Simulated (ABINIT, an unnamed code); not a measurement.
# A GW run on KI (Cmcm) in ABINIT, with inputs changed

Aim: change inputs of a GW run on KI (Cmcm) and see what moves.

Calculated with ABINIT 10.8.3; LDA and many-body steps on it, plane waves.

### 1. Set-up

The structure is orthorhombic, space group Cmcm (No. 63). The conventional cell has a = 5.025 Å, b = 8.510 Å, c = 8.677 Å, α = 90.00°, β = 90.00°, γ = 90.00°. Nearest to K lie 6 I at 3.59 to 3.62 Å. Nearest to I lie 6 K at 3.59 to 3.62 Å. Farther neighbours and most contacts between anions are not listed.

The cell and positions are those that the Materials Project relaxed with its own functionals (PBE, PBE+U or r2SCAN), kept fixed. This is not the form that KI usually takes at ambient conditions. Spin-orbit coupling is left out unless a step names it.

### 2. Screening, 3×3×1 mesh, 138 bands, screening to 114.3 eV

This step: ABINIT 10.8.3; RPA screening on LDA, plane waves, norm-conserving pseudopotentials.

The RPA dielectric matrix is built and inverted for each q.

run.abi

```
acell 3*1.0 Angstrom
rprim 
  2.512660000000 -4.255227000000 0.000000000000
  2.512660000000 4.255227000000 0.000000000000
  0.000000000000 0.000000000000 8.676589000000
ntypat 2
znucl 19 53
natom 4
typat 1 1 2 2
xred 
  0.500000000000 0.500000000000 0.500000000000
  0.500000000000 0.500000000000 0.000000000000
  0.840230000000 0.159770000000 0.250000000000
  0.159770000000 0.840230000000 0.750000000000
pp_dirpath "pseudos"
pseudos "K.upf, I.upf"
ecut 32
ngkpt 3 3 1
nshiftk 1
shiftk 0 0 0
kptopt 1
chksymbreak 0
istwfk *1
occopt 1
irdwfk 1
optdriver 3
nband 138
ecuteps 4.2
inclvkb 2
awtr 1
symchi 1
indata_prefix "in"
outdata_prefix "out"
tmpdata_prefix "tmp"
```

The run is started by

```console
$ OMP_NUM_THREADS=1 mpirun -n 4 abinit run.abi > log
```

What it wrote:

```text
.Version 10.8.3 of ABINIT. v10.8.2 released Aug 2026.

 Symmetries : space group Cm c m (# 63); Bravais oC (1-face-center ortho.)
[... echo of the input left out ...]
== DATASET  1 ==================================================================
-   mpi_nproc: 4, omp_nthreads: 1 (-1 if OMP is not activated)

--- !DatasetInfo
iteration_state: {dtset: 1, }
dimensions: {natom: 4, nkpt: 4, mband: 138, nsppol: 1, nspinor: 1, nspden: 1, mpw: 10852, }
cutoff_energies: {ecut:  32.0, pawecutdg:  -1.0, }
electrons: {nelect:   3.20000000E+01, charge:   0.00000000E+00, occopt:   1.00000000E+00, tsmear:   1.00000000E-02, }

 SCREENING: Calculation of the susceptibility and dielectric matrices

 Based on a program developped by R.W. Godby, V. Olevano, G. Onida, and L. Reining.
 Incorporated in ABINIT by V. Olevano, G.-M. Rignanese, and M. Torrent.
.Using double precision arithmetic ; gwpc =  8

[... cell and pseudopotentials left out ...]
--------------------------------------------------------------------------------

 ==== K-mesh for the wavefunctions ====
 Number of points in the irreducible wedge :     4
[... list of points left out ...]
 Together with  8 symmetry operations and time-reversal symmetry
 yields     9 points in the full Brillouin Zone.

 ==== Q-mesh for the screening function ====
 Number of points in the irreducible wedge :     4
[... list of points left out ...]
 Together with  8 symmetry operations and time-reversal symmetry
 yields     9 points in the full Brillouin Zone.

 setmesh: FFT mesh size selected  =    30x   30x   60
          total number of points  =        54000

 vcoul_init : cutoff-mode = AUXILIARY_FUNCTION
 q-points for optical limit:   1
     1)      0.000010    0.000020    0.000030

- screening: taking advantage of time-reversal symmetry
- Maximum band index for partially occupied states nbvw = 16
- Remaining bands to be divided among processors   nbcw = 122
- Number of bands treated by each node ~30

 Number of electrons calculated from density =   32.0000; Expected =   32.0000
 average of density, n =  0.025557
 r_s =    2.1060
 omega_plasma =   15.4211 [eV]

 calculating chi0 at frequencies [eV] :
  1    0.000000E+00    0.000000E+00
  2    0.000000E+00    1.542107E+01

--------------------------------------------------------------------------------
  q-point number  1        q = ( 0.000000, 0.000000, 0.000000) [r.l.u.]
--------------------------------------------------------------------------------
[... chi0 elements left out ...]
 For q-point:  0.000010 0.000020 0.000030
  dielectric constant =   2.9171
  dielectric constant without local fields =   3.5519

  Average fulfillment of the sum rule on Im[epsilon] for q-point    1 :     74.15  [%]
[... wings left out ...]
  q-point number  2        q = ( 0.333333, 0.000000, 0.000000) [r.l.u.]
--------------------------------------------------------------------------------
[... chi0 elements left out ...]
  Average fulfillment of the sum rule on Im[epsilon] for q-point    2 :     78.24  [%]

 [... 2 further q-points ...]
```

Wall time 33 s (4 MPI ranks of Arm Neoverse V1, shared host); peak memory 1.2 GiB; 2.2 min of CPU time.

Numbers from this step:

```yaml
eps_infinity_with_local_fields_on_this_mesh_along_the_program_s_q_direction: 2.917
the_same_without_local_fields: 3.552
plasma_frequency: 15.42 eV
plane_waves_in_the_screening_matrix: 533
```

Local fields lower ε∞ by 18 %. On a Γ-centred mesh this coarse the value itself is usually too large, while a short band sum pulls it down.

### 3. Base

The self-energy is evaluated for the states that the input lists, and the levels follow from it, in one-shot runs by the linearised quasiparticle equation.

This step: G0W0 on LDA, plane waves, norm-conserving pseudopotentials.

Edit run.abi of step 2 so:

```diff
@@ -25,8 +25,15 @@
 irdwfk 1
-optdriver 3
+optdriver 4
 nband 138
+gwcalctyp 0
+ecutsigx 32
+symsigma 1
+nkptgw 1
+kptgw 
+  0.0000000000 0.0000000000 0.0000000000
+bdgw 
+  15 18
 ecuteps 4.2
-inclvkb 2
-awtr 1
-symchi 1
+irdscr 1
+ppmodel 1
 indata_prefix "in"
```

What it wrote:

```text
.Version 10.8.3 of ABINIT. v10.8.2 released Aug 2026.

 Symmetries : space group Cm c m (# 63); Bravais oC (1-face-center ortho.)
[... echo of the input left out ...]
== DATASET  1 ==================================================================
-   mpi_nproc: 4, omp_nthreads: 1 (-1 if OMP is not activated)

--- !DatasetInfo
iteration_state: {dtset: 1, }
dimensions: {natom: 4, nkpt: 4, mband: 138, nsppol: 1, nspinor: 1, nspden: 1, mpw: 10852, }
cutoff_energies: {ecut:  32.0, pawecutdg:  -1.0, }
electrons: {nelect:   3.20000000E+01, charge:   0.00000000E+00, occopt:   1.00000000E+00, tsmear:   1.00000000E-02, }

 SIGMA: Calculation of the GW corrections

 Based on a program developped by R.W. Godby, V. Olevano, G. Onida, and L. Reining.
 Incorporated in ABINIT by V. Olevano, G.-M. Rignanese, and M. Torrent.
.Using double precision arithmetic ; gwpc =  8

[... cell and pseudopotentials left out ...]
--------------------------------------------------------------------------------

 ==== K-mesh for the wavefunctions ====
 Number of points in the irreducible wedge :     4
[... list of points left out ...]
 Together with  8 symmetry operations and time-reversal symmetry
 yields     9 points in the full Brillouin Zone.

 ==== Q-mesh for screening function ====
 Number of points in the irreducible wedge :     4
[... list of points left out ...]
 Together with  8 symmetry operations and time-reversal symmetry
 yields     9 points in the full Brillouin Zone.

 vcoul_init : cutoff-mode = AUXILIARY_FUNCTION
 q-points for optical limit:   1
     1)      0.000010    0.000020    0.000030
 setmesh: FFT mesh size selected  =    45x   45x   90
          total number of points  =       182250

 Number of electrons calculated from density =   32.0000; Expected =   32.0000
 average of density, n =  0.025557
 r_s =    2.1060
 omega_plasma =   15.4211 [eV]

 === KS Band Gaps ===
  >>>> For spin  1
   Minimum direct gap =   3.3866 [eV], located at k-point      :   0.0000  0.0000  0.0000
   Fundamental gap    =   3.3866 [eV], Top of valence bands at :   0.0000  0.0000  0.0000
                                       Bottom of conduction at :   0.0000  0.0000  0.0000
 SIGMA fundamental parameters:
 PLASMON POLE MODEL  1
 number of plane-waves for SigmaX                10785
 number of plane-waves for SigmaC and W            533
 number of plane-waves for wavefunctions         10785
 number of bands                                   138
 number of independent spin polarizations            1
 number of spinorial components                      1
 number of k-points in IBZ                           4
 number of q-points in IBZ                           4
 number of symmetry operations                       8
 number of k-points in BZ                            9
 number of q-points in BZ                            9
 number of frequencies for dSigma/dE                 9
 frequency step for dSigma/dE [eV]                0.25
 number of omega for Sigma on real axis              0
 max omega for Sigma on real axis  [eV]           0.00
 zcut for avoiding poles [eV]                     0.10

 EPSILON^-1 parameters (SCR file):
 dimension of the eps^-1 matrix on file            533
 dimension of the eps^-1 matrix used               533
 number of plane-waves for wavefunctions         10785
 number of bands                                   138
 number of q-points in IBZ                           4
 number of frequencies                               2
 number of real frequencies                          1
 number of imag frequencies                          1

 matrix elements of self-energy operator (all in [eV])

 Perturbative Calculation

--- !SelfEnergy_ee
iteration_state: {dtset: 1, }
kpoint     : [   0.000,    0.000,    0.000, ]
spin       : 1
KS_gap     :    3.387
QP_gap     :    5.562
Delta_QP_KS:    2.175
data: !SigmaeeData |
     Band     E0 <VxcDFT>   SigX SigC(E0)      Z dSigC/dE  Sig(E)    E-E0       E
       15  -0.300 -11.028 -14.079   1.636   0.805  -0.243 -12.167  -1.139  -1.439
       16  -0.235 -11.039 -14.083   1.635   0.805  -0.242 -12.173  -1.134  -1.369
       17   3.152  -6.784  -2.828  -2.723   0.844  -0.184  -5.743   1.041   4.193
       18   4.942  -6.642  -2.781  -2.722   0.841  -0.190  -5.685   0.957   5.899

== END DATASET(S) ==============================================================
================================================================================

 -outvars: echo values of variables after computation  --------
           etotal      0.0000000000E+00
            nband         138
             nkpt           4
          spgroup          63
 [... the other variables as echoed above ...]

 Calculation completed.
```

It took 11 s on 4 MPI ranks; peak memory 1.1 GiB.

This step gave:

- G0W0 gap on the points computed: 5.562 eV
- starting gap on the mesh: 3.387 eV
- k of the valence top: 0, 0, 0
- k of the conduction bottom: 0, 0, 0
- Z at the valence top: 0.805
- Z at the conduction bottom: 0.844
- least direct G0W0 gap on the computed points: 5.562 eV

The gap on the mesh goes from 3.39 eV to 5.56 eV, a correction of +2.18 eV.

### 4. Smaller part of the screening matrix

Edit run.abi of step 3 so:

```diff
@@ -35,3 +35,3 @@
   15 18
-ecuteps 4.2
+ecuteps 1.1
 irdscr 1
```

What it wrote:

```text
.Version 10.8.3 of ABINIT. v10.8.2 released Aug 2026.

 Symmetries : space group Cm c m (# 63); Bravais oC (1-face-center ortho.)
[... echo of the input left out ...]
== DATASET  1 ==================================================================
-   mpi_nproc: 4, omp_nthreads: 1 (-1 if OMP is not activated)

--- !DatasetInfo
iteration_state: {dtset: 1, }
dimensions: {natom: 4, nkpt: 4, mband: 138, nsppol: 1, nspinor: 1, nspden: 1, mpw: 10852, }
cutoff_energies: {ecut:  32.0, pawecutdg:  -1.0, }
electrons: {nelect:   3.20000000E+01, charge:   0.00000000E+00, occopt:   1.00000000E+00, tsmear:   1.00000000E-02, }

 SIGMA: Calculation of the GW corrections

 Based on a program developped by R.W. Godby, V. Olevano, G. Onida, and L. Reining.
 Incorporated in ABINIT by V. Olevano, G.-M. Rignanese, and M. Torrent.
.Using double precision arithmetic ; gwpc =  8

[... cell and pseudopotentials left out ...]
--------------------------------------------------------------------------------

 ==== K-mesh for the wavefunctions ====
 Number of points in the irreducible wedge :     4
[... list of points left out ...]
 Together with  8 symmetry operations and time-reversal symmetry
 yields     9 points in the full Brillouin Zone.

 ==== Q-mesh for screening function ====
 Number of points in the irreducible wedge :     4
[... list of points left out ...]
 Together with  8 symmetry operations and time-reversal symmetry
 yields     9 points in the full Brillouin Zone.

 vcoul_init : cutoff-mode = AUXILIARY_FUNCTION
 q-points for optical limit:   1
     1)      0.000010    0.000020    0.000030
 setmesh: FFT mesh size selected  =    45x   45x   90
          total number of points  =       182250

 Number of electrons calculated from density =   32.0000; Expected =   32.0000
[...]
number of k-points in IBZ                           4
 number of q-points in IBZ                           4
 number of symmetry operations                       8
 number of k-points in BZ                            9
 number of q-points in BZ                            9
 number of frequencies for dSigma/dE                 9
 frequency step for dSigma/dE [eV]                0.25
 number of omega for Sigma on real axis              0
 max omega for Sigma on real axis  [eV]           0.00
 zcut for avoiding poles [eV]                     0.10

 EPSILON^-1 parameters (SCR file):
 dimension of the eps^-1 matrix on file            533
 dimension of the eps^-1 matrix used                67
 number of plane-waves for wavefunctions         10785
 number of bands                                   138
 number of q-points in IBZ                           4
 number of frequencies                               2
 number of real frequencies                          1
 number of imag frequencies                          1

 matrix elements of self-energy operator (all in [eV])

 Perturbative Calculation

--- !SelfEnergy_ee
iteration_state: {dtset: 1, }
kpoint     : [   0.000,    0.000,    0.000, ]
spin       : 1
KS_gap     :    3.387
QP_gap     :    5.357
Delta_QP_KS:    1.970
data: !SigmaeeData |
     Band     E0 <VxcDFT>   SigX SigC(E0)      Z dSigC/dE  Sig(E)    E-E0       E
       15  -0.300 -11.028 -14.079   1.796   0.819  -0.221 -12.057  -1.029  -1.329
       16  -0.235 -11.039 -14.083   1.794   0.819  -0.220 -12.063  -1.024  -1.259
       17   3.152  -6.784  -2.828  -2.837   0.845  -0.183  -5.838   0.946   4.098
       18   4.942  -6.642  -2.781  -2.805   0.842  -0.188  -5.753   0.889   5.831

== END DATASET(S) ==============================================================
================================================================================

 -outvars: echo values of variables after computation  --------
           etotal      0.0000000000E+00
            nband         138
             nkpt           4
          spgroup          63
 [... the other variables as echoed above ...]

 Calculation completed.
```

Run time: 3.9 s. Hardware: 4 MPI ranks; peak memory 0.66 GiB.

This step gave:

```
G0W0 gap on the points computed              : 5.357 eV
starting gap on the mesh                     : 3.387 eV
k of the valence top                         : 0, 0, 0
k of the conduction bottom                   : 0, 0, 0
Z at the valence top                         : 0.819
Z at the conduction bottom                   : 0.845
least direct G0W0 gap on the computed points : 5.357 eV
```

### 5. Another k mesh than the file's

Edit run.abi of step 4 so:

```diff
@@ -17,3 +17,3 @@
 ecut 32
-ngkpt 3 3 1
+ngkpt 4 4 2
 nshiftk 1
@@ -35,3 +35,3 @@
   15 18
-ecuteps 1.1
+ecuteps 4.2
 irdscr 1
```

What it wrote:

```text
.Version 10.8.3 of ABINIT. v10.8.2 released Aug 2026.

 Symmetries : space group Cm c m (# 63); Bravais oC (1-face-center ortho.)
================================================================================
 Values of the parameters that define the memory need of the present run
     intxc =       0    ionmov =       0      iscf =       7    lmnmax =       6
     lnmax =       6     mgfft =      90  mpssoang =       3    mqgrid =    4176
     natom =       4  nloc_mem =       1    nspden =       1   nspinor =       1
    nsppol =       1      nsym =       8    n1xccc =    2501    ntypat =       2
    occopt =       1   xclevel =       1
-    mband =         138        mffmem =           1         mkmem =           4
       mpw =       10860          nfft =      207360          nkpt =          14
================================================================================
  Rough estimation (10% accuracy) of disk space for files :
================================================================================

--------------------------------------------------------------------------------
------------- Echo of variables that govern the present computation ------------
--------------------------------------------------------------------------------
 -outvars: echo values of preprocessed input variables --------
            acell      1.8897261259E+00  1.8897261259E+00  1.8897261259E+00 Bohr

             bdgw          15      18
      chksymbreak           0
             ecut      3.20000000E+01 Hartree
          ecuteps      4.20000000E+00 Hartree
         ecutsigx      3.20000000E+01 Hartree
          ecutwfn      3.20000000E+01 Hartree
-          fftalg         312
           irdscr           1
           irdwfk           1

              ixc       -1012
[...]
.Using double precision arithmetic ; gwpc =  8

 Real(R)+Recip(G) space primitive vectors, cartesian coordinates (Bohr,Bohr^-1):
 R(1)=  4.7482392 -8.0412136  0.0000000  G(1)=  0.1053022 -0.0621797  0.0000000
 R(2)=  4.7482392  8.0412136  0.0000000  G(2)=  0.1053022  0.0621797  0.0000000
 R(3)=  0.0000000  0.0000000 16.3963769  G(3)=  0.0000000  0.0000000  0.0609891
 Unit cell volume ucvol=  1.2520800E+03 bohr^3
 Angles (23,13,12)=  9.00000000E+01  9.00000000E+01  1.18877328E+02 degrees

--- Pseudopotential description ------------------------------------------------
- K Generated using ONCVPSP code by D. R. Hamann
- 19.00000   9.00000  180309                  znucl, zion, pspdat
12 -1012 2 -1 2170                            pspcod,pspxc,lmax,lloc,mmax
     nproj     2     2     2
  pspatm : epsatm=    8.21740868
         --- l  ekb(1:nproj) -->
[...]
pspatm: atomic psp has been read  and splines computed

- I Generated using ONCVPSP code by D. R. Hamann
- 53.00000   7.00000  180309                  znucl, zion, pspdat
12 -1012 2 -1 1182                            pspcod,pspxc,lmax,lloc,mmax
     nproj     2     2     2
  pspatm : epsatm=   17.18700033
         --- l  ekb(1:nproj) -->
[...]
1    4.111818    0.765559
             2    4.094654    0.714134
 pspatm: atomic psp has been read  and splines computed

   1.62588218E+03                                ecore*ucvol(ha*bohr**3)
--------------------------------------------------------------------------------

--- !ERROR
message: |
    Cannot continue, basic dimensions/parameters reported in the header do not agree with input file.
    Check consistency between the content of the WFK external file and the input file.

--- !ERROR
message: |
    Cannot continue, basic dimensions/parameters reported in the header do not agree with input file.
    Check consistency between the content of the WFK external file and the input file.

--- from the log ---
Cannot continue, basic dimensions/parameters reported in the header do not agree with input file.
    Check consistency between the content of the WFK external file and the input file.
```

Run time: 2.5 s. Hardware: 4 MPI ranks; peak memory 0.06 GiB.

The run stopped with an error after 2.5 s.

The program's words: Cannot continue, basic dimensions/parameters reported in the header do not agree with input file. Check consistency between the content of the WFK external file and the input file.

The fault put into this input: another k mesh than the file's.

### 6. The runs together

Times are wall times on 4 MPI ranks of Arm Neoverse V1, shared host, good to a factor of about two. A run's time includes the screening step that it read.

```csv
run,mesh,bands,screening cutoff (eV),DFT gap (eV),gap on the mesh (eV),direct (eV),ε∞ used,time
base,3×3×1,138,114.3,3.387,5.562,5.562,2.92,44 s
smaller part of the screening matrix,3×3×1,138,29.9,3.387,5.357,5.357,2.92,37 s
```

### 7. What came out

```
base                                 : 5.562 eV
smaller part of the screening matrix : 5.357 eV
known limits                         : not at the basis limit; no spin-orbit coupling; coarse k mesh
```

What this shows: Smaller part of the screening matrix: −0.205 eV against base (keys changed: ecuteps). Bands and cutoff are finite, so the gap is not at the basis limit. The miss can reach some tenths of an eV and take either sign; the mesh is an error of its own. In the G0W0 runs levels were corrected at 1 k point alone, so a gap called «on the mesh» is the least over those, and an edge elsewhere would be missed. The 3×3×1 mesh is coarse for this cell, which bears on the long-range parts of exchange and screening. The many-body steps are scalar-relativistic: spin-orbit coupling is not in them.

[Paths, hosts, dates, memory and timing lines, banners, echoed tables and standing remarks are left out of the program output.]

[Logs are printed without paths, hosts, clocks, repeated set-up lines and the standing remarks that a program may print on its own settings, such as how far it seeks lower states.]

[Runs of the session that timed out or met a known fault of the program may be left out.]

[Hosts, paths, dates, database ids (printed as entryN), source tags and the programs' standing remarks are cut or masked in the printed files.]

[G0W0 gaps are taken among the corrected bands and points alone; a level outside them can change the order at an edge.]

[Where the unnamed code stands beside ABINIT at settings called matched, ABINIT's density can come from a denser mesh and the files from another edition; pairs whose starting gaps differed by over 0.03 eV were left out, so agreement reads better than it is.]
